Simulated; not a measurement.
# GaN (F-43m): V_N, q = −1

How does the lattice of GaN (F-43m) respond to V_N at charge −1, and which states lie at the filling edge? The model is a cell of 54 host atoms with 1 N taken out.

Main program and level: unnamed code; plane-wave PAW DFT, r2SCAN and PBEsol; relaxation and single points of a defect supercell at fixed charge in a uniform background.

### Step 1. The structure

The cell holds 53 atoms: 27 Ga and 26 N. Its edges and angles: a = 9.542 Å, b = 9.542 Å, c = 9.542 Å, α = 60.0°, β = 60.0°, γ = 60.0°. It derives from GaN (space group F-43m). Nearest the centre at fractional (0.417, 0.417, 0.417): Ga28 at 1.95 Å, Ga32 at 1.95 Å, Ga44 at 1.95 Å, Ga27 at 1.95 Å, N45 at 3.18 Å, N33 at 3.18 Å, N29 at 3.18 Å, N16 at 3.18 Å. The cell carries charge −1.

Structure file:

```xyz
53
Lattice="0.0000 6.7473 6.7473 6.7473 0.0000 6.7473 6.7473 6.7473 0.0000" Properties=species:S:1:pos:R:3 pbc="T T T"
Ga    0.0000    0.0000    0.0000
N     1.1245    1.1245    1.1245
Ga    2.2491    2.2491    0.0000
N     3.3736    3.3736    1.1245
Ga    4.4982    4.4982    0.0000
N     5.6227    5.6227    1.1245
Ga    2.2491    0.0000    2.2491
N     3.3736    1.1245    3.3736
Ga    4.4982    2.2491    2.2491
N     5.6227    3.3736    3.3736
Ga    6.7473    4.4982    2.2491
N     7.8718    5.6227    3.3736
Ga    4.4982    0.0000    4.4982
N     5.6227    1.1245    5.6227
Ga    6.7473    2.2491    4.4982
N     7.8718    3.3736    5.6227
Ga    8.9964    4.4982    4.4982
N    10.1209    5.6227    5.6227
Ga    0.0000    2.2491    2.2491
N     1.1245    3.3736    3.3736
Ga    2.2491    4.4982    2.2491
N     3.3736    5.6227    3.3736
Ga    4.4982    6.7473    2.2491
N     5.6227    7.8718    3.3736
Ga    2.2491    2.2491    4.4982
N     3.3736    3.3736    5.6227
Ga    4.4982    4.4982    4.4982
Ga    6.7473    6.7473    4.4982
N     7.8718    7.8718    5.6227
Ga    4.4982    2.2491    6.7473
N     5.6227    3.3736    7.8718
Ga    6.7473    4.4982    6.7473
N     7.8718    5.6227    7.8718
Ga    8.9964    6.7473    6.7473
N    10.1209    7.8718    7.8718
Ga    0.0000    4.4982    4.4982
N     1.1245    5.6227    5.6227
Ga    2.2491    6.7473    4.4982
N     3.3736    7.8718    5.6227
Ga    4.4982    8.9964    4.4982
N     5.6227   10.1209    5.6227
Ga    2.2491    4.4982    6.7473
N     3.3736    5.6227    7.8718
Ga    4.4982    6.7473    6.7473
N     5.6227    7.8718    7.8718
Ga    6.7473    8.9964    6.7473
N     7.8718   10.1209    7.8718
Ga    4.4982    4.4982    8.9964
N     5.6227    5.6227   10.1209
Ga    6.7473    6.7473    8.9964
N     7.8718    7.8718   10.1209
Ga    8.9964    8.9964    8.9964
N    10.1209   10.1209   10.1209
```

Screening for the image-charge correction: ε∞ = 6.00, ε0 = 10.56, computed on the host (DFPT, PBEsol, on the r2SCAN cell), and a cell off the functional's own equilibrium shifts the ionic part.

The cell's shortest repeat is 9.5 Å.

### Step 2. Geometry, r2SCAN

Random displacements of about 0.05 Å break the site symmetry at the start, so that the relaxation can reach a distorted minimum if there is one. Forces are taken on a 2×2×2 shifted mesh. The cell holds 1 electron more than the neutral one, with a uniform background that keeps it neutral on the whole.

qm1.relax/input.yaml

```yaml
crystal:
  lattice:
    - [0.0, 6.74729083, 6.74729083]
    - [6.74729083, 0.0, 6.74729083]
    - [6.74729083, 6.74729083, 0.0]
  atoms:
    - { symbol: Ga, position: [0.0, 0.0, 0.0] }
    - { symbol: "N", position: [0.08333333, 0.08333333, 0.08333333] }
    - { symbol: Ga, position: [0.0, 0.0, 0.33333333] }
    - { symbol: "N", position: [0.08333333, 0.08333333, 0.41666667] }
    - { symbol: Ga, position: [0.0, 0.0, 0.66666667] }
    - { symbol: "N", position: [0.08333333, 0.08333333, 0.75] }
    - { symbol: Ga, position: [0.0, 0.33333333, 0.0] }
    - { symbol: "N", position: [0.08333333, 0.41666667, 0.08333333] }
    - { symbol: Ga, position: [0.0, 0.33333333, 0.33333333] }
    - { symbol: "N", position: [0.08333333, 0.41666667, 0.41666667] }
    - { symbol: Ga, position: [0.0, 0.33333333, 0.66666667] }
    - { symbol: "N", position: [0.08333333, 0.41666667, 0.75] }
    - { symbol: Ga, position: [0.0, 0.66666667, 0.0] }
    - { symbol: "N", position: [0.08333333, 0.75, 0.08333333] }
    - { symbol: Ga, position: [0.0, 0.66666667, 0.33333333] }
    - { symbol: "N", position: [0.08333333, 0.75, 0.41666667] }
    - { symbol: Ga, position: [0.0, 0.66666667, 0.66666667] }
    - { symbol: "N", position: [0.08333333, 0.75, 0.75] }
    - { symbol: Ga, position: [0.33333333, 0.0, 0.0] }
    - { symbol: "N", position: [0.41666667, 0.08333333, 0.08333333] }
    - { symbol: Ga, position: [0.33333333, 0.0, 0.33333333] }
    - { symbol: "N", position: [0.41666667, 0.08333333, 0.41666667] }
    - { symbol: Ga, position: [0.33333333, 0.0, 0.66666667] }
    - { symbol: "N", position: [0.41666667, 0.08333333, 0.75] }
    - { symbol: Ga, position: [0.33333333, 0.33333333, 0.0] }
    - { symbol: "N", position: [0.41666667, 0.41666667, 0.08333333] }
    - { symbol: Ga, position: [0.33333333, 0.33333333, 0.33333333] }
    - { symbol: Ga, position: [0.33333333, 0.33333333, 0.66666667] }
    - { symbol: "N", position: [0.41666667, 0.41666667, 0.75] }
    - { symbol: Ga, position: [0.33333333, 0.66666667, 0.0] }
    - { symbol: "N", position: [0.41666667, 0.75, 0.08333333] }
    - { symbol: Ga, position: [0.33333333, 0.66666667, 0.33333333] }
    - { symbol: "N", position: [0.41666667, 0.75, 0.41666667] }
    - { symbol: Ga, position: [0.33333333, 0.66666667, 0.66666667] }
    - { symbol: "N", position: [0.41666667, 0.75, 0.75] }
    - { symbol: Ga, position: [0.66666667, 0.0, 0.0] }
    - { symbol: "N", position: [0.75, 0.08333333, 0.08333333] }
    - { symbol: Ga, position: [0.66666667, 0.0, 0.33333333] }
    - { symbol: "N", position: [0.75, 0.08333333, 0.41666667] }
    - { symbol: Ga, position: [0.66666667, 0.0, 0.66666667] }
    - { symbol: "N", position: [0.75, 0.08333333, 0.75] }
    - { symbol: Ga, position: [0.66666667, 0.33333333, 0.0] }
    - { symbol: "N", position: [0.75, 0.41666667, 0.08333333] }
    - { symbol: Ga, position: [0.66666667, 0.33333333, 0.33333333] }
    - { symbol: "N", position: [0.75, 0.41666667, 0.41666667] }
    - { symbol: Ga, position: [0.66666667, 0.33333333, 0.66666667] }
    - { symbol: "N", position: [0.75, 0.41666667, 0.75] }
    - { symbol: Ga, position: [0.66666667, 0.66666667, 0.0] }
    - { symbol: "N", position: [0.75, 0.75, 0.08333333] }
    - { symbol: Ga, position: [0.66666667, 0.66666667, 0.33333333] }
    - { symbol: "N", position: [0.75, 0.75, 0.41666667] }
    - { symbol: Ga, position: [0.66666667, 0.66666667, 0.66666667] }
    - { symbol: "N", position: [0.75, 0.75, 0.75] }
  host:
    repeats: [3, 3, 3]
    atoms:
      - { symbol: Ga, position: [0.0, 0.0, 0.0] }
      - { symbol: "N", position: [0.25, 0.25, 0.25] }
total_charge: -1
basis:
  ecutwfc: 500
  xc_grid: 2
hamiltonian:
  xc: r2scan
  pseudopotentials: { kind: paw, paw: { folder: soft_1 } }
kpoints:
  mp_grid: { grid: [2, 2, 2], shift: [0.5, 0.5, 0.5] }
scf:
  occupations: { method: fixed }
  max_iter: 60
output:
  forces: true
  charged_corrections:
    epsilon: 6.0
    static_epsilon: 10.56
    defect_position: [0.416667, 0.416667, 0.416667]
relax:
  f_tol: 0.02
  max_steps: 80
  random_displacement: { amplitude: 0.05, seed: 997 }
checkpoint:
  write: "../qm1.relax.run"
  compress: false
  write_wavefunctions: true
  write_every: 100000
```

Run with:

```
$ dft run input.yaml --threads 4 --pin off --max-ram 15073MiB --backend cpu --events-out ev --progress --plain --runs-dir out
```

Numbers of over 12 decimals in the logs are rounded to 6 here.

The log of the run:

```text
[... repeated set-up lines and file paths are left out, and long positions are rounded to six places ...]
Engine: dft, x86_64-unknown-linux-gnu
Pseudopotentials: kind: paw
Pseudopotential: Ga, paw, valence charge 13, recommended cutoff 500 eV (meta_gga), soft_1/Ga.paw
Pseudopotential: N, paw, valence charge 5, recommended cutoff 500 eV (meta_gga), soft_1/N.paw
Functional definition: r2SCAN
  parameter k0 = 0.174
  parameter k1 = 0.065
  parameter a1 = 4.9479
  exchange = r2scan_x(k0 = k0, k1 = k1, a1 = a1)
  correlation = r2scan_c
Crystal: 53 atoms, lattice volume = 614.353 Å³
Basis set: ecut = 500 eV, 15593 PW (Γ), exchange–correlation on 144×144×144 points (8 copies of the dense FFT grid, shifted against one another)
Bands: 294, of which v1, the nominal top of the filled ones, is band 241 counted from 1 (240 counted from 0)
Symmetry: 1 space group operations
k-points: 4 of 8 (time reversal used)
Non-local potential: Ga, projectors of the file, l = 0: 2, l = 1: 2, l = 2: 3, l = 3: 1
Non-local potential: N, projectors of the file, l = 0: 2, l = 1: 2, l = 2: 1
PAW form: soft (Blöchl's): semilocal exchange-correlation on the pseudo side does not see the compensation charge
PAW frozen core: Ga, regenerated for the run's functional (the file was generated under x = pbe(κ = 0.804, μ = 0.219515), c = pbe(β = 0.066725))
PAW frozen core: N, regenerated for the run's functional (the file was generated under x = pbe(κ = 0.804, μ = 0.219515), c = pbe(β = 0.066725))
PAW one-centre angular grid: Ga, 590 points (default); XC on 160 Gauss nodes
PAW one-centre angular grid: N, 302 points (default); XC on 160 Gauss nodes
Initial density: superposition of atomic densities (chi_scale 0.1, normalization cell, long waves kept (reshape's long-wave potential 0.23 eV rms))
Initial wavefunctions: pseudopotential atomic-orbital guess
Functional: x = r2scan, c = r2scan; τ floored in thin density (d = 2e-4 eV/Å³)
SCF iter   1: F=—  HF=-112369.626272 eV  |F-HF|=—  |Δ(HF+E_count)|=         —  Δρ=1.06e-1  dr2=5.95e1  dr2_τ=7.35e0  ethr=3.10e-3  ⟨swp⟩=4.0  Hψ=3117  notcnv=0  defer=196
preconditioner: auto → Resta (q_TF=auto, 2.620 Å⁻¹)  ε∞=4.5  [insulator: Δε(μ)=0.354 eV  Ē_g=17.535 eV  n_scr=168 (ndim 8)  ℏωp=32.9 eV  f_vac=0.000  ε∞_Penn≈4.5]
SCF iter   2: F=—  HF=-112358.432841 eV  |F-HF|=—  |Δ(HF+E_count)|=    1.12e1  Δρ=4.82e-2  dr2=8.44e0  dr2_τ=9.31e-1  ethr=3.10e-3  ⟨swp⟩=2.2  Hψ=2275  notcnv=0  defer=203
SCF iter   3: F=—  HF=-112359.559209 eV  |F-HF|=—  |Δ(HF+E_count)|=    1.13e0  Δρ=1.71e-2  dr2=1.37e0  dr2_τ=9.48e-2  ethr=1.75e-3  ⟨swp⟩=2.0  Hψ=999  notcnv=0  defer=203
SCF iter   4: F=—  HF=-112359.547476 eV  |F-HF|=—  |Δ(HF+E_count)|=   1.17e-2  Δρ=3.01e-3  dr2=5.08e-2  dr2_τ=2.89e-3  ethr=2.84e-4  ⟨swp⟩=2.5  Hψ=1824  notcnv=0  defer=204
SCF iter   5: F=—  HF=-112359.568118 eV  |F-HF|=—  |Δ(HF+E_count)|=   2.06e-2  Δρ=2.31e-3  dr2=1.66e-2  dr2_τ=5.07e-4  ethr=1.05e-5  ⟨swp⟩=2.2  Hψ=1954  notcnv=0  defer=204
SCF iter   6: F=—  HF=-112359.561525 eV  |F-HF|=—  |Δ(HF+E_count)|=   6.59e-3  Δρ=3.12e-4  dr2=6.42e-4  dr2_τ=1.84e-5  ethr=3.44e-6  ⟨swp⟩=2.0  Hψ=2032  notcnv=0  defer=204
SCF iter   7: F=—  HF=-112359.561571 eV  |F-HF|=—  |Δ(HF+E_count)|=   4.59e-5  Δρ=1.20e-4  dr2=7.90e-5  dr2_τ=1.17e-5  ethr=1.33e-7  ⟨swp⟩=2.0  Hψ=1943  notcnv=0  defer=194
SCF iter   8: F=—  HF=-112359.561588 eV  |F-HF|=—  |Δ(HF+E_count)|=   1.74e-5  Δρ=5.15e-5  dr2=1.28e-5  dr2_τ=1.78e-6  ethr=2.07e-9  ⟨swp⟩=4.0  Hψ=3978  notcnv=0
SCF iter   9: F=-112359.561593 eV  HF=-112359.561594 eV  |F-HF|=2.64e-7  |Δ(HF+E_count)|=   5.81e-6  Δρ=1.40e-5  dr2=1.27e-6  dr2_τ=7.18e-8  ethr=2.07e-9  ⟨swp⟩=4.0  Hψ=3171  notcnv=0
SCF 1 converged in 9 iterations: F = -112359.561593 eV  dr2 = 1.27e-6
  greatest PAW one-centre occupation: 0.994 electrons in one spin orbital (limit 2), on the Ga atom at site 35 (counted from 0), in its partial waves of l = 2
relax step   1: F+E_penalty+E_count = -112359.56159343 eV  Δ(F+E_penalty+E_count) = +0.000e0 eV  max|allowed force component| = 1.568e0 eV/Å  Δτ_max = 0.0000 Å  (9 SCF iters, dr2 threshold 1.00e-5 eV, accepted)
[... the SCF cycles and remarks between the steps are left out from here to the last step ...]
relax step   2: F+E_penalty+E_count = -112360.71500858 eV  Δ(F+E_penalty+E_count) = -1.153e0 eV  max|allowed force component| = 8.866e-1 eV/Å  Δτ_max = 0.1328 Å  (6 SCF iters, dr2 threshold 1.00e-4 eV, accepted)
relax step   3: F+E_penalty+E_count = -112361.09470726 eV  Δ(F+E_penalty+E_count) = -3.797e-1 eV  max|allowed force component| = 9.324e-2 eV/Å  Δτ_max = 0.0409 Å  (6 SCF iters, dr2 threshold 4.91e-5 eV, accepted)
relax step   4: F+E_penalty+E_count = -112361.07765595 eV  Δ(F+E_penalty+E_count) = +1.705e-2 eV  max|allowed force component| = 2.426e-1 eV/Å  Δτ_max = 0.0772 Å  (8 SCF iters, dr2 threshold 5.43e-7 eV, rejected (line search))
relax step   5: F+E_penalty+E_count = -112361.09584698 eV  Δ(F+E_penalty+E_count) = -1.140e-3 eV  max|allowed force component| = 8.042e-2 eV/Å  Δτ_max = 0.0386 Å  (8 SCF iters, accepted)
relax step   6: F+E_penalty+E_count = -112361.09373275 eV  Δ(F+E_penalty+E_count) = +2.114e-3 eV  max|allowed force component| = 8.440e-2 eV/Å  Δτ_max = 0.0342 Å  (7 SCF iters, dr2 threshold 4.04e-7 eV, rejected (line search))
relax step   7: F+E_penalty+E_count = -112361.09906903 eV  Δ(F+E_penalty+E_count) = -3.222e-3 eV  max|allowed force component| = 1.923e-2 eV/Å  Δτ_max = 0.0167 Å  (7 SCF iters, accepted)
relax step   8: F+E_penalty+E_count = -112361.09940844 eV  Δ(F+E_penalty+E_count) = -3.394e-4 eV  max|allowed force component| = 2.880e-2 eV/Å  Δτ_max = 0.0044 Å  (6 SCF iters, accepted)
relax step   9: F+E_penalty+E_count = -112361.09994579 eV  Δ(F+E_penalty+E_count) = -5.373e-4 eV  max|allowed force component| = 3.523e-2 eV/Å  Δτ_max = 0.0047 Å  (6 SCF iters, accepted)
relax step  10: F+E_penalty+E_count = -112361.10455912 eV  Δ(F+E_penalty+E_count) = -4.613e-3 eV  max|allowed force component| = 6.365e-2 eV/Å  Δτ_max = 0.0199 Å  (7 SCF iters, dr2 threshold 1.24e-6 eV, accepted)
relax step  11: F+E_penalty+E_count = -112361.12640535 eV  Δ(F+E_penalty+E_count) = -2.185e-2 eV  max|allowed force component| = 1.456e-1 eV/Å  Δτ_max = 0.0353 Å  (7 SCF iters, dr2 threshold 4.05e-6 eV, accepted)
relax step  12: F+E_penalty+E_count = -112361.21062212 eV  Δ(F+E_penalty+E_count) = -8.422e-2 eV  max|allowed force component| = 3.216e-1 eV/Å  Δτ_max = 0.0608 Å  (6 SCF iters, dr2 threshold 2.12e-5 eV, accepted)
relax step  13: F+E_penalty+E_count = -112361.23324609 eV  Δ(F+E_penalty+E_count) = -2.262e-2 eV  max|allowed force component| = 4.410e-1 eV/Å  Δτ_max = 0.1532 Å  (6 SCF iters, dr2 threshold 1.00e-4 eV, accepted)
relax step  14: F+E_penalty+E_count = -112361.34071862 eV  Δ(F+E_penalty+E_count) = -1.075e-1 eV  max|allowed force component| = 1.405e-1 eV/Å  Δτ_max = 0.0602 Å  (6 SCF iters, dr2 threshold 1.00e-4 eV, accepted)
relax step  15: F+E_penalty+E_count = -112361.34982873 eV  Δ(F+E_penalty+E_count) = -9.110e-3 eV  max|allowed force component| = 3.190e-2 eV/Å  Δτ_max = 0.0242 Å  (6 SCF iters, dr2 threshold 2.00e-6 eV, accepted)
SCF iter   1: F=—  HF=-112361.349393 eV  |F-HF|=—  |Δ(HF+E_count)|=         —  Δρ=5.26e-4  dr2=7.78e-4  dr2_τ=1.86e-3  ethr=1.70e-6  ⟨swp⟩=4.5  Hψ=2682  notcnv=0  defer=204
SCF iter   2: F=—  HF=-112361.350203 eV  |F-HF|=—  |Δ(HF+E_count)|=   8.10e-4  Δρ=2.72e-4  dr2=1.64e-4  dr2_τ=2.70e-6  ethr=1.62e-7  ⟨swp⟩=2.0  Hψ=2256  notcnv=0  defer=204
SCF iter   3: F=—  HF=-112361.350218 eV  |F-HF|=—  |Δ(HF+E_count)|=   1.43e-5  Δρ=5.13e-5  dr2=1.32e-5  dr2_τ=1.19e-6  ethr=3.41e-8  ⟨swp⟩=2.0  Hψ=1855  notcnv=0  defer=197
SCF iter   4: F=—  HF=-112361.350192 eV  |F-HF|=—  |Δ(HF+E_count)|=   2.52e-5  Δρ=2.44e-5  dr2=3.24e-6  dr2_τ=5.29e-7  ethr=2.74e-9  ⟨swp⟩=2.0  Hψ=1938  notcnv=0  defer=196
SCF iter   5: F=—  HF=-112361.350192 eV  |F-HF|=—  |Δ(HF+E_count)|=   6.43e-8  Δρ=8.24e-6  dr2=3.52e-7  dr2_τ=2.44e-8  ethr=6.73e-10  ⟨swp⟩=2.0  Hψ=1913  notcnv=0  defer=196
SCF iter   6: F=-112361.350192 eV  HF=-112361.350192 eV  |F-HF|=6.48e-9  |Δ(HF+E_count)|=   7.81e-8  Δρ=2.10e-6  dr2=2.43e-8  dr2_τ=2.43e-9  ethr=2.07e-11  ⟨swp⟩=4.0  Hψ=3584  notcnv=0
SCF 16 converged in 6 iterations: F = -112361.350192 eV  dr2 = 2.43e-8
relax step  16: F+E_penalty+E_count = -112361.35019241 eV  Δ(F+E_penalty+E_count) = -3.637e-4 eV  max|allowed force component| = 1.614e-2 eV/Å  Δτ_max = 0.0063 Å  (6 SCF iters, accepted)
NSCF: frozen V_eff on 4 k-points
the band table was solved once a step of the walk had ended and its energy, with any forces and stress, was formed, with the checks that follow a solve (4604 applications of the Hamiltonian). They found nothing against the state; [...]
iter 1 solved again at ethr=5.08e-12 eV; its pass at ethr=3.10e-3 eV (dr2=2.45e-8 eV) is discarded
SCF iter   1: F=—  HF=-112361.350192 eV  |F-HF|=—  |Δ(HF+E_count)|=         —  Δρ=2.10e-6  dr2=2.43e-8  dr2_τ=2.43e-9  ethr=5.08e-12  ⟨swp⟩=1.0  Hψ=3276  notcnv=0
SCF iter   2: F=-112361.350192 eV  HF=-112361.350192 eV  |F-HF|=4.26e-9  |Δ(HF+E_count)|=   2.55e-9  Δρ=1.03e-6  dr2=5.70e-9  dr2_τ=4.11e-10  ethr=5.05e-12  ⟨swp⟩=3.2  Hψ=3117  notcnv=0
SCF 17 converged in 2 iterations: F = -112361.350192 eV  dr2 = 5.70e-9
NSCF: frozen V_eff on 4 k-points
the band table was solved once a step of the walk had ended and its energy, with any forces and stress, was formed, with the checks that follow a solve (3512 applications of the Hamiltonian). They found nothing against the state; [...]
SCF converged after 2 iterations
Free energy (F): -112361.350192 eV
Harris-Foulkes:  -112361.350192 eV  (|F-HF|=4.26e-9)
Internal energy: -112361.350192 eV  (E = F + TS)
E sigma→0 (E₀):  -112361.350192 eV
Fermi energy:    11.526568 eV
--- Per-component energies (eV) ---
  E_band       = -472.096319
  E_kinetic    = 6372.973287
  E_local      = -38187.879949  (includes V_loc(G=0)·N_el)
  E_nonlocal   = -1474.421858
  E_hartree    = 24242.486274
  E_xc         = -3078.578423
  E_vxc        = -3711.273348  (∫ρ·V_xc dr)
  E_paw        = -57673.559271  (= ΣΔE_a)
  E_vpaw       = -12159.136969  (= ΣTr[D̂ρ^β])
  E_aug_tail   = 0.000580  (compensation charges beyond the density's cutoff)
  E_vtau       = 202.669919  (kinetic-family band-sum trace: ∫τ·v_τ [+ j·A + Jᵃ·Aᵃ] dr)
  E_ewald      = -42543.969384
  E_core_change = -18.401449  (= ΣΔE_core)
  E_smearing   = -0.000000  (= −TS)
  E_closure    = 0.000000  (closes the sum)
  E_deformation_potential = -17.908524  (in the stress; not in F)
  Σ components = -112361.350192   (vs F -112361.350192, Δ=0.00e0)
--- Forces (eV/Å), atoms counted from 1 ---
  atom   1  Ga    -0.00097822     0.00074845     0.00128031
  atom   2  N      0.00325940     0.00034335    -0.00214438
  [... 9 atoms left out ...]
  atom  12  N      0.01550617    -0.00298593    -0.00476785
  [... 3 atoms left out ...]
  atom  16  N     -0.00581206     0.00919399     0.00806395
  [... 10 atoms left out ...]
  atom  27  Ga     0.00276206     0.00611371    -0.01146050
  atom  28  Ga    -0.00883689     0.00141419    -0.01615986
  atom  29  N     -0.00361959    -0.01068819    -0.00496264
  [... 2 atoms left out ...]
  atom  32  Ga    -0.00972906    -0.00198646     0.01417144
  atom  33  N      0.00331308     0.00058291    -0.00467458
  [... 5 atoms left out ...]
  atom  39  N      0.00916709    -0.00946199     0.00448175
  [... 4 atoms left out ...]
  atom  44  Ga    -0.00000937    -0.00167001     0.01460660
  atom  45  N      0.00224117    -0.00387011    -0.00105558
  [... 8 atoms left out ...]
  max |Σ_I F_I| component: 1.36e-3 eV/Å
--- Charged-cell corrections in eV (Makov–Payne, q = -1.000 e, ε = 10.560) ---
  F (periodic)     = -112361.350192  (uncorrected; the corrections below are reported, never added to it)
  E_corr1          = +0.231646  (monopole, q²α_M/2εL)
  F Makov-Payne    = -112361.118546  (F + E_corr1; no measured alignment; for a localised charge, not one spread in a band: unchecked)
  no potential alignment in this run, which stands beside a crystal: run the host's input off dft write-host-input, and read the two finished runs by dft place-levels (neither reads a slab, a wire or a sheet, whose cell leaves a vacuum)
--- Band table (eV) ---
  k-point 0: bands = ["-7.3504", "-6.8946", "-6.7203", "-6.7133", [... 286 left out ...] "18.6223", "18.7884", "19.0751", "19.1891"]
  k-point 1: bands = ["-7.1746", "-7.0137", "-6.8786", "-6.7680", [... 286 left out ...] "18.3997", "18.6797", "18.7823", "18.8554"]
  [... further k-points left out ...]
--- Relaxed structure (16 steps of the walk, 14 accepted, 0 SCFs on fresh bases) ---
  F+E_penalty+E_count = -112361.35019241 eV   max|allowed force component| = 1.614e-2 eV/Å
  atoms:
    - { symbol: Ga, position: [-0.000266, 0.001098, -0.000158] }
    - { symbol: N, position: [0.083262, 0.084077, 0.083316] }
    [... 9 atoms left out ...]
    - { symbol: N, position: [0.099528, 0.412016, 0.743950] }
    [... 3 atoms left out ...]
    - { symbol: N, position: [0.075424, 0.753754, 0.417848] }
    [... 10 atoms left out ...]
    - { symbol: Ga, position: [0.325158, 0.368669, 0.325106] }
    - { symbol: Ga, position: [0.368641, 0.325721, 0.648127] }
    - { symbol: N, position: [0.420439, 0.417862, 0.753848] }
    [... 2 atoms left out ...]
    - { symbol: Ga, position: [0.325236, 0.647858, 0.325760] }
    - { symbol: N, position: [0.411995, 0.743970, 0.412101] }
    [... 5 atoms left out ...]
    - { symbol: N, position: [0.753754, 0.075438, 0.420597] }
    [... 4 atoms left out ...]
    - { symbol: Ga, position: [0.647991, 0.325358, 0.368903] }
    - { symbol: N, position: [0.753686, 0.417755, 0.420531] }
    [... 8 atoms left out ...]
```

Wall time 9.5 min (4 threads of Intel Xeon 6975P-C (Granite Rapids), shared host); peak memory 5.2 GiB.

(Continued in part 2 of 2.)

[Logs are printed without paths, hosts, clocks, repeated set-up lines and the standing remarks that a program may print on its own settings, such as how far it seeks lower states.]

[Hosts, paths, dates, database ids (printed as entryN), source tags and the programs' standing remarks are cut or masked in the printed files.]

[A defect's name tells the site on which it was built; relaxed atoms can leave that site.]

[For some hosts the program warned that the k-mesh of the response run may be too coarse for force constants and the static dielectric constant; such warnings are not shown here.]
